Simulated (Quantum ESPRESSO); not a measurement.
# BN (P6_3/mmc): modes at Γ and the response to a field, part 2 of 3

Which modes does BN (P6_3/mmc) have at the zone centre?

Quantum ESPRESSO 7.5; DFT LDA, scalar-relativistic, plane waves, PseudoDojo norm-conserving pseudopotentials.

So far. Step 2 (A first look): A gap of 4.3 eV opens on this mesh, so the crystal is taken as an insulator; the start stands at -2.9 GPa. Step 4 (Self-consistent run for the response): The cell stands at -0.0023 GPa, close enough for phonons. The relaxed cell has a = 2.489, c = 6.483 Å (conventional setting).

The database entry behind the starting cell differs from later determinations by our own check (about 0.3 % short, minor phase), so it need not match the best structure at ambient conditions.

### 5. Zone-centre response

At q = 0 one unit cell holds all displacements; symmetry groups them into irreducible representations that are solved one by one. The response to a field gives ε∞ and the Born charges, which polar modes need.

Contents of ph.in:

```
phonons
 &inputph
    prefix='x',
    outdir='./tmp',
    fildyn='g.dyn',
    tr2_ph=1.0d-18,
    epsil=.true.,
 /
0.000000000000 0.000000000000 0.000000000000
```

Launch:

```console
$ OMP_NUM_THREADS=1 mpirun -n 4 ph.x -nk 4 -in ph.in > ph.out
```

Output:

```text
[banners, grids, parts of the stress and lines that vanish by symmetry left out]
[banner, memory and clock lines left out]
Program PHONON v.7.5

     ./tmp/x.save/

     IMPORTANT: XC functional enforced from input :
     Exchange-correlation= PW
                           (   1   4   0   0   0   0   0)
     Any further DFT definition will be discarded
     Please, verify this is what you really want

     G-vector sticks info

     Reading collected, re-writing distributed wavefunctions in ./tmp/

     Number and degeneracy of irreps per q-point
       N         xq(1)         xq(2)         xq(3)   N irreps
       1   0.000000000   0.000000000   0.000000000       8
        1   1   2   2   1   1   2   2

     Calculation of q =    0.0000000   0.0000000   0.0000000

     phonons

     bravais-lattice index     =            4
     lattice parameter (alat)  =       4.7037  a.u.
     unit-cell volume          =     234.7292 (a.u.)^3
     number of atoms/cell      =            4
     number of atomic types    =            2
     kinetic-energy cut-off    =      92.0000  Ry
     charge density cut-off    =     368.0000  Ry
     convergence threshold     =      1.0E-18
     beta                      =       0.7000
     number of iterations used =            4
     Exchange-correlation= PW
                           (   1   4   0   0   0   0   0)

     celldm(1)=    4.70369  celldm(2)=    0.00000  celldm(3)=    2.60448
     celldm(4)=    0.00000  celldm(5)=    0.00000  celldm(6)=    0.00000

     crystal axes: (cart. coord. in units of alat)
               a(1) = (  1.0000  0.0000  0.0000 )
               a(2) = ( -0.5000  0.8660  0.0000 )
               a(3) = (  0.0000  0.0000  2.6045 )

     reciprocal axes: (cart. coord. in units 2 pi/alat)
               b(1) = (  1.0000  0.5774 -0.0000 )
               b(2) = (  0.0000  1.1547  0.0000 )
               b(3) = (  0.0000 -0.0000  0.3840 )

     Atoms inside the unit cell:

     Cartesian axes

     site n.  atom      mass           positions (alat units)
        1  B      10.8100   tau(    1) = (   -0.00000    0.57735    0.65112  )
        2  B      10.8100   tau(    2) = (    0.50000    0.28868    1.95336  )
        3  N      14.0070   tau(    3) = (   -0.00000    0.57735    1.95336  )
        4  N      14.0070   tau(    4) = (    0.50000    0.28868    0.65112  )

     Computing dynamical matrix for
                    q = (   0.0000000   0.0000000   0.0000000 )

     25 Sym.Ops. (with q -> -q+G )

     G cutoff =  206.2364  (  27933 G-vectors)     FFT grid: ( 30, 30, 80)
     number of k points=    57
                       cart. coord. in units 2pi/alat
        k(    1) = (   0.0000000   0.0000000   0.0000000), wk =   0.0034722
        k(    2) = (   0.0000000   0.0000000   0.0959885), wk =   0.0069444
        k(    3) = (   0.0000000   0.0000000  -0.1919771), wk =   0.0034722
        [... further k-points left out ...]

     PseudoPot. # 1 for B  read from file:
     ./pseudo/B.upf
     Pseudo is Norm-conserving + core correction, Zval =  3.0
     Using radial grid of 1498 points,  4 beta functions with:
                l(1) =   0
                l(2) =   0
                l(3) =   1
                l(4) =   1

     PseudoPot. # 2 for N  read from file:
     ./pseudo/N.upf
     Pseudo is Norm-conserving + core correction, Zval =  5.0
     Using radial grid of 1058 points,  4 beta functions with:
                l(1) =   0
                l(2) =   0
                l(3) =   1
                l(4) =   1

     Mode symmetry, D_6h(6/mmm) point group:

     Electric field:
     Dielectric constant
     Born effective charges as d Force / d E

     Atomic displacements:
     There are    8 irreducible representations

     Representation     1      1 modes -  To be done

     Representation     2      1 modes -  To be done

     Representation     3      2 modes -  To be done

     Representation     4      2 modes -  To be done

     Representation     5      1 modes -  To be done

     Representation     6      1 modes -  To be done

     Representation     7      2 modes -  To be done

     Representation     8      2 modes -  To be done

     Alpha used in Ewald sum =   2.8000

     Electric Fields Calculation

      iter #   1   av.it.:   6.7
      thresh= 1.000E-02 alpha_mix =  0.700 |ddv_scf|^2 =  3.691E-07

      iter #   2   av.it.:  10.9
      thresh= 6.075E-05 alpha_mix =  0.700 |ddv_scf|^2 =  1.501E-08

      iter #   3   av.it.:  10.1
      thresh= 1.225E-05 alpha_mix =  0.700 |ddv_scf|^2 =  8.324E-11

      iter #   4   av.it.:  11.5
      thresh= 9.124E-07 alpha_mix =  0.700 |ddv_scf|^2 =  2.858E-12

      iter #   5   av.it.:  11.1
      thresh= 1.691E-07 alpha_mix =  0.700 |ddv_scf|^2 =  1.916E-14

      iter #   6   av.it.:  11.7
      thresh= 1.384E-08 alpha_mix =  0.700 |ddv_scf|^2 =  4.551E-16

      iter #   7   av.it.:  12.1
      thresh= 2.133E-09 alpha_mix =  0.700 |ddv_scf|^2 =  1.986E-18

      iter #   8   av.it.:  12.1
      thresh= 1.409E-10 alpha_mix =  0.700 |ddv_scf|^2 =  1.756E-20

     End of electric fields calculation

          Dielectric constant in cartesian axis

          (       4.847250593      -0.000000000       0.000000000 )
          (      -0.000000000       4.847250593       0.000000000 )
          (      -0.000000000       0.000000000       2.846922567 )

          Effective charges (d Force / dE) in cartesian axis without acoustic sum rule applied (asr)

           atom    1  B     Mean Z*:        2.07128
      Ex  (        2.69762       -0.00000        0.00000 )
      Ey  (       -0.00000        2.69762        0.00000 )
      Ez  (        0.00000        0.00000        0.81862 )
           atom    2  B     Mean Z*:        2.07128
      Ex  (        2.69762       -0.00000        0.00000 )
      Ey  (       -0.00000        2.69762        0.00000 )
      Ez  (        0.00000       -0.00000        0.81862 )
           atom    3  N     Mean Z*:       -2.07122
      Ex  (       -2.69757       -0.00000        0.00000 )
      Ey  (        0.00000       -2.69757       -0.00000 )
      Ez  (       -0.00000       -0.00000       -0.81851 )
           atom    4  N     Mean Z*:       -2.07122
      Ex  (       -2.69757        0.00000        0.00000 )
      Ey  (        0.00000       -2.69757        0.00000 )
      Ez  (       -0.00000       -0.00000       -0.81851 )

          Effective charges Sum: Mean:        0.00013
              0.00009       -0.00000       -0.00000
              0.00000        0.00009       -0.00000
              0.00000        0.00000        0.00021

          Effective charges (d Force / dE) in cartesian axis with asr applied:
           atom    1  B     Mean Z*:        2.07125
      E*x (        2.69759       -0.00000       -0.00000 )
      E*y (       -0.00000        2.69759       -0.00000 )
      E*z (        0.00000        0.00000        0.81856 )
           atom    2  B     Mean Z*:        2.07125
      E*x (        2.69759       -0.00000       -0.00000 )
      E*y (        0.00000        2.69759       -0.00000 )
      E*z (        0.00000       -0.00000        0.81856 )
           atom    3  N     Mean Z*:       -2.07125
      E*x (       -2.69759       -0.00000        0.00000 )
      E*y (        0.00000       -2.69759       -0.00000 )
      E*z (       -0.00000       -0.00000       -0.81856 )
           atom    4  N     Mean Z*:       -2.07125
      E*x (       -2.69759        0.00000        0.00000 )
      E*y (        0.00000       -2.69759        0.00000 )
      E*z (       -0.00000       -0.00000       -0.81856 )

     Representation #   1 mode #   1

     Self-consistent Calculation

      iter #   1   av.it.:   6.2
      thresh= 1.000E-02 alpha_mix =  0.700 |ddv_scf|^2 =  2.349E-05

      iter #   2   av.it.:   9.7
      thresh= 4.847E-04 alpha_mix =  0.700 |ddv_scf|^2 =  2.758E-05

      iter #   3   av.it.:   9.0
      thresh= 5.252E-04 alpha_mix =  0.700 |ddv_scf|^2 =  3.626E-10

      iter #   4   av.it.:   9.7
      thresh= 1.904E-06 alpha_mix =  0.700 |ddv_scf|^2 =  1.060E-11

      iter #   5   av.it.:   9.9
      thresh= 3.255E-07 alpha_mix =  0.700 |ddv_scf|^2 =  8.856E-14

      iter #   6   av.it.:   9.5
      thresh= 2.976E-08 alpha_mix =  0.700 |ddv_scf|^2 =  2.738E-16

[...]
End of self-consistent calculation

     Convergence has been achieved

     Representation #   2 mode #   2

     Self-consistent Calculation

[...]
End of self-consistent calculation

     Convergence has been achieved

     Representation #   3 modes #   3   4

     Self-consistent Calculation

[...]
End of self-consistent calculation

     Convergence has been achieved

     Representation #   4 modes #   5   6

     Self-consistent Calculation

[...]
End of self-consistent calculation

     Convergence has been achieved

     Representation #   5 mode #   7

     Self-consistent Calculation

[...]
End of self-consistent calculation

     Convergence has been achieved

     Representation #   6 mode #   8

     Self-consistent Calculation

[...]
End of self-consistent calculation

     Convergence has been achieved

     Representation #   7 modes #   9  10

     Self-consistent Calculation

[...]
iter #   7   av.it.:  11.4
      thresh= 1.265E-10 alpha_mix =  0.700 |ddv_scf|^2 =  1.153E-19

     End of self-consistent calculation

     Convergence has been achieved

     Representation #   8 modes #  11  12

     Self-consistent Calculation

      iter #   1   av.it.:   5.8
      thresh= 1.000E-02 alpha_mix =  0.700 |ddv_scf|^2 =  1.255E-08

      iter #   2   av.it.:  11.5
      thresh= 1.120E-05 alpha_mix =  0.700 |ddv_scf|^2 =  1.525E-10

      iter #   3   av.it.:  11.2
      thresh= 1.235E-06 alpha_mix =  0.700 |ddv_scf|^2 =  5.620E-12

      iter #   4   av.it.:  11.2
      thresh= 2.371E-07 alpha_mix =  0.700 |ddv_scf|^2 =  1.088E-13

      iter #   5   av.it.:  11.0
      thresh= 3.299E-08 alpha_mix =  0.700 |ddv_scf|^2 =  1.827E-16

      iter #   6   av.it.:  11.7
      thresh= 1.352E-09 alpha_mix =  0.700 |ddv_scf|^2 =  4.311E-19

     End of self-consistent calculation

     Convergence has been achieved

     Number of q in the star =    1
     List of q in the star:
          1   0.000000000   0.000000000   0.000000000

          Dielectric constant in cartesian axis

          (       4.847250593      -0.000000000       0.000000000 )
          (      -0.000000000       4.847250593       0.000000000 )
          (      -0.000000000       0.000000000       2.846922567 )

          Effective charges (d Force / dE) in cartesian axis without acoustic sum rule applied (asr)

           atom    1  B     Mean Z*:        2.07128
      Ex  (        2.69762       -0.00000        0.00000 )
      Ey  (       -0.00000        2.69762        0.00000 )
      Ez  (        0.00000        0.00000        0.81862 )
           atom    2  B     Mean Z*:        2.07128
      Ex  (        2.69762       -0.00000        0.00000 )
      Ey  (       -0.00000        2.69762        0.00000 )
      Ez  (        0.00000       -0.00000        0.81862 )
           atom    3  N     Mean Z*:       -2.07122
      Ex  (       -2.69757       -0.00000        0.00000 )
      Ey  (        0.00000       -2.69757       -0.00000 )
      Ez  (       -0.00000       -0.00000       -0.81851 )
           atom    4  N     Mean Z*:       -2.07122
      Ex  (       -2.69757        0.00000        0.00000 )
      Ey  (        0.00000       -2.69757        0.00000 )
      Ez  (       -0.00000       -0.00000       -0.81851 )

          Effective charges Sum: Mean:        0.00013
              0.00009       -0.00000       -0.00000
              0.00000        0.00009       -0.00000
              0.00000        0.00000        0.00021

          Effective charges (d Force / dE) in cartesian axis with asr applied:
           atom    1  B     Mean Z*:        2.07125
      E*x (        2.69759       -0.00000       -0.00000 )
      E*y (       -0.00000        2.69759       -0.00000 )
      E*z (        0.00000        0.00000        0.81856 )
           atom    2  B     Mean Z*:        2.07125
      E*x (        2.69759       -0.00000       -0.00000 )
      E*y (        0.00000        2.69759       -0.00000 )
      E*z (        0.00000       -0.00000        0.81856 )
           atom    3  N     Mean Z*:       -2.07125
      E*x (       -2.69759       -0.00000        0.00000 )
      E*y (        0.00000       -2.69759       -0.00000 )
      E*z (       -0.00000       -0.00000       -0.81856 )
           atom    4  N     Mean Z*:       -2.07125
      E*x (       -2.69759        0.00000        0.00000 )
      E*y (        0.00000       -2.69759        0.00000 )
      E*z (       -0.00000       -0.00000       -0.81856 )

     Diagonalizing the dynamical matrix

     q = (    0.000000000   0.000000000   0.000000000 )

 **************************************************************************
     freq (    1) =      -0.020695 [THz] =      -0.690318 [cm-1]
     freq (    2) =      -0.020695 [THz] =      -0.690318 [cm-1]
     freq (    3) =       0.039079 [THz] =       1.303534 [cm-1]
     freq (    4) =       1.514392 [THz] =      50.514680 [cm-1]
     freq (    5) =       1.514392 [THz] =      50.514680 [cm-1]
     freq (    6) =       3.419432 [THz] =     114.059986 [cm-1]
     freq (    7) =      22.672070 [THz] =     756.258864 [cm-1]
     freq (    8) =      24.503273 [THz] =     817.341206 [cm-1]
     freq (    9) =      41.549570 [THz] =    1385.944474 [cm-1]
     freq (   10) =      41.549570 [THz] =    1385.944474 [cm-1]
     freq (   11) =      41.550943 [THz] =    1385.990279 [cm-1]
     freq (   12) =      41.550943 [THz] =    1385.990279 [cm-1]
 **************************************************************************

     Mode symmetry, D_6h(6/mmm) point group:

     freq (   1-   2) =         -0.7  [cm-1]   --> E_1u            I
     freq (   3-   3) =          1.3  [cm-1]   --> A_2u            I
     freq (   4-   5) =         50.5  [cm-1]   --> E_2g            R
     freq (   6-   6) =        114.1  [cm-1]   --> B_1g
     freq (   7-   7) =        756.3  [cm-1]   --> A_2u            I
     freq (   8-   8) =        817.3  [cm-1]   --> B_1g
     freq (   9-  10) =       1385.9  [cm-1]   --> E_2g            R
     freq (  11-  12) =       1386.0  [cm-1]   --> E_1u            I
```

Wall time 3.7 min (4 MPI ranks of Arm Neoverse V1, shared host).

Read from the output:

```
miss of the charge sum rule                                       : 2.20e-4 e
largest acoustic frequency at the zone centre before the sum rule : 1.3 cm⁻¹
highest optical zone-centre mode (no LO-TO term)                  : 1386 cm⁻¹
lowest optical zone-centre mode                                   : 50.51 cm⁻¹
mean high-frequency dielectric constant                           : 4.181
largest Born charge in size (third of the trace)                  : 2.071 e
```

Born charge (rows field, columns displacement), before the sum rule (e), principal values of the symmetric part by kind of site:

```csv
atom,atoms with these values,low,middle,high,mean
B1,2,0.82,2.70,2.70,2.07
N3,2,-2.70,-2.70,-0.82,-2.07
```

In full for B1:

```
2.70 0.00 0.00
0.00 2.70 0.00
0.00 0.00 0.82
```

High-frequency dielectric tensor:

```
4.85 0.00 0.00
0.00 4.85 0.00
0.00 0.00 2.85
```

The acoustic modes at Γ come out as far as 1.3 cm⁻¹ from zero, where they should vanish, a small numerical error; the Born charges miss their sum rule by 2.2e-4 e, which is good.

### 6. Modes with the sum rule

A rigid shift of the crystal must cost nothing, but grids and finite bases break this; the acoustic sum rule is imposed before the matrix is diagonalised again. With Born charges the intensities follow, and the static dielectric tensor.

Contents of dynmat.in:

```
 &input
    fildyn='g.dyn',
    asr='crystal',
    fileig='dynmat.eig',
    lperm=.true.,
 /
```

Launch:

```console
$ dynmat.x -in dynmat.in > dynmat.out
```

Output:

```text
[banner, memory and clock lines left out]
Program DYNMAT v.7.5

     Reading Dynamical Matrix from file g.dyn
     ...Force constants read
     ...epsilon and Z* read
     Acoustic Sum Rule: || Z*(ASR) - Z*(orig)|| =    1.221418E-04
     Acoustic Sum Rule: ||dyn(ASR) - dyn(orig)||=    8.525174E-06
     A direction for q was not specified:TO-LO splitting will be absent

     Polarizability (A^3 units)
     multiply by 0.485400 for Clausius-Mossotti correction
        10.649057   -0.000000   -0.000000
        -0.000000   10.649057    0.000000
         0.000000    0.000000    5.112218

     IR activities are in (D/A)^2/amu units

# mode   [cm-1]    [THz]      IR
    1     -0.00   -0.0000    0.0000
    2     -0.00   -0.0000    0.0000
    3      0.00    0.0000    0.0000
    4     50.51    1.5144    0.0000
    5     50.51    1.5144    0.0000
    6    114.06    3.4194    0.0000
    7    756.26   22.6721    5.0674
    8    817.34   24.5033    0.0000
    9   1385.94   41.5496    0.0000
   10   1385.94   41.5496    0.0000
   11   1385.99   41.5510   55.0338
   12   1385.99   41.5510   55.0338

Electronic dielectric permittivity tensor (relative, adimensional)
         4.847251   -0.000000   -0.000000
        -0.000000    4.847251    0.000000
         0.000000    0.000000    2.846923

 ... with zone-center polar mode contributions
         6.603927   -0.000000   -0.000000
        -0.000000    6.603927   -0.000000
        -0.000000   -0.000000    3.390202

[end of the log left out, with the tail of the file of modes that dynmat.x writes under the same name]
```

The job ended after 0.45 s (1 thread).

Numbers from this step:

- mean static dielectric constant: 5.533

Unit eigenvectors of the mass-weighted matrix after the sum rule; no LO-TO term. Modes at Γ, with each element's share of the kinetic energy:

```csv
mode,frequency (cm⁻¹),B %,N %
1,0.0,44,56
2,0.0,44,56
3,0.0,44,56
4,50.5,44,56
5,50.5,44,56
6,114.1,44,56
7,756.3,56,44
8,817.3,56,44
9,1385.9,56,44
10,1385.9,56,44
11,1386.0,56,44
12,1386.0,56,44
```

Displacements in mode 4 (50.5 cm⁻¹), the largest set to 1:
```
B1   0.44 -1.00  0.00
B2  -0.44  1.00  0.00
N3  -0.44  1.00  0.00
N4   0.44 -1.00  0.00
```

Displacements in mode 6 (114.1 cm⁻¹), the largest set to 1:
```
B1   0.00  0.00 -1.00
B2   0.00  0.00  1.00
N3   0.00  0.00  0.99
N4   0.00  0.00 -0.99
```

(Continued in part 3 of 3.)

[Host names and launcher messages were left out of these logs when they were recorded.]

[Logs are printed without paths, hosts, clocks, repeated set-up lines and the standing remarks that a program may print on its own settings, such as how far it seeks lower states.]

[Hosts, paths, dates, database ids (printed as entryN), source tags and the programs' standing remarks are cut or masked in the printed files.]
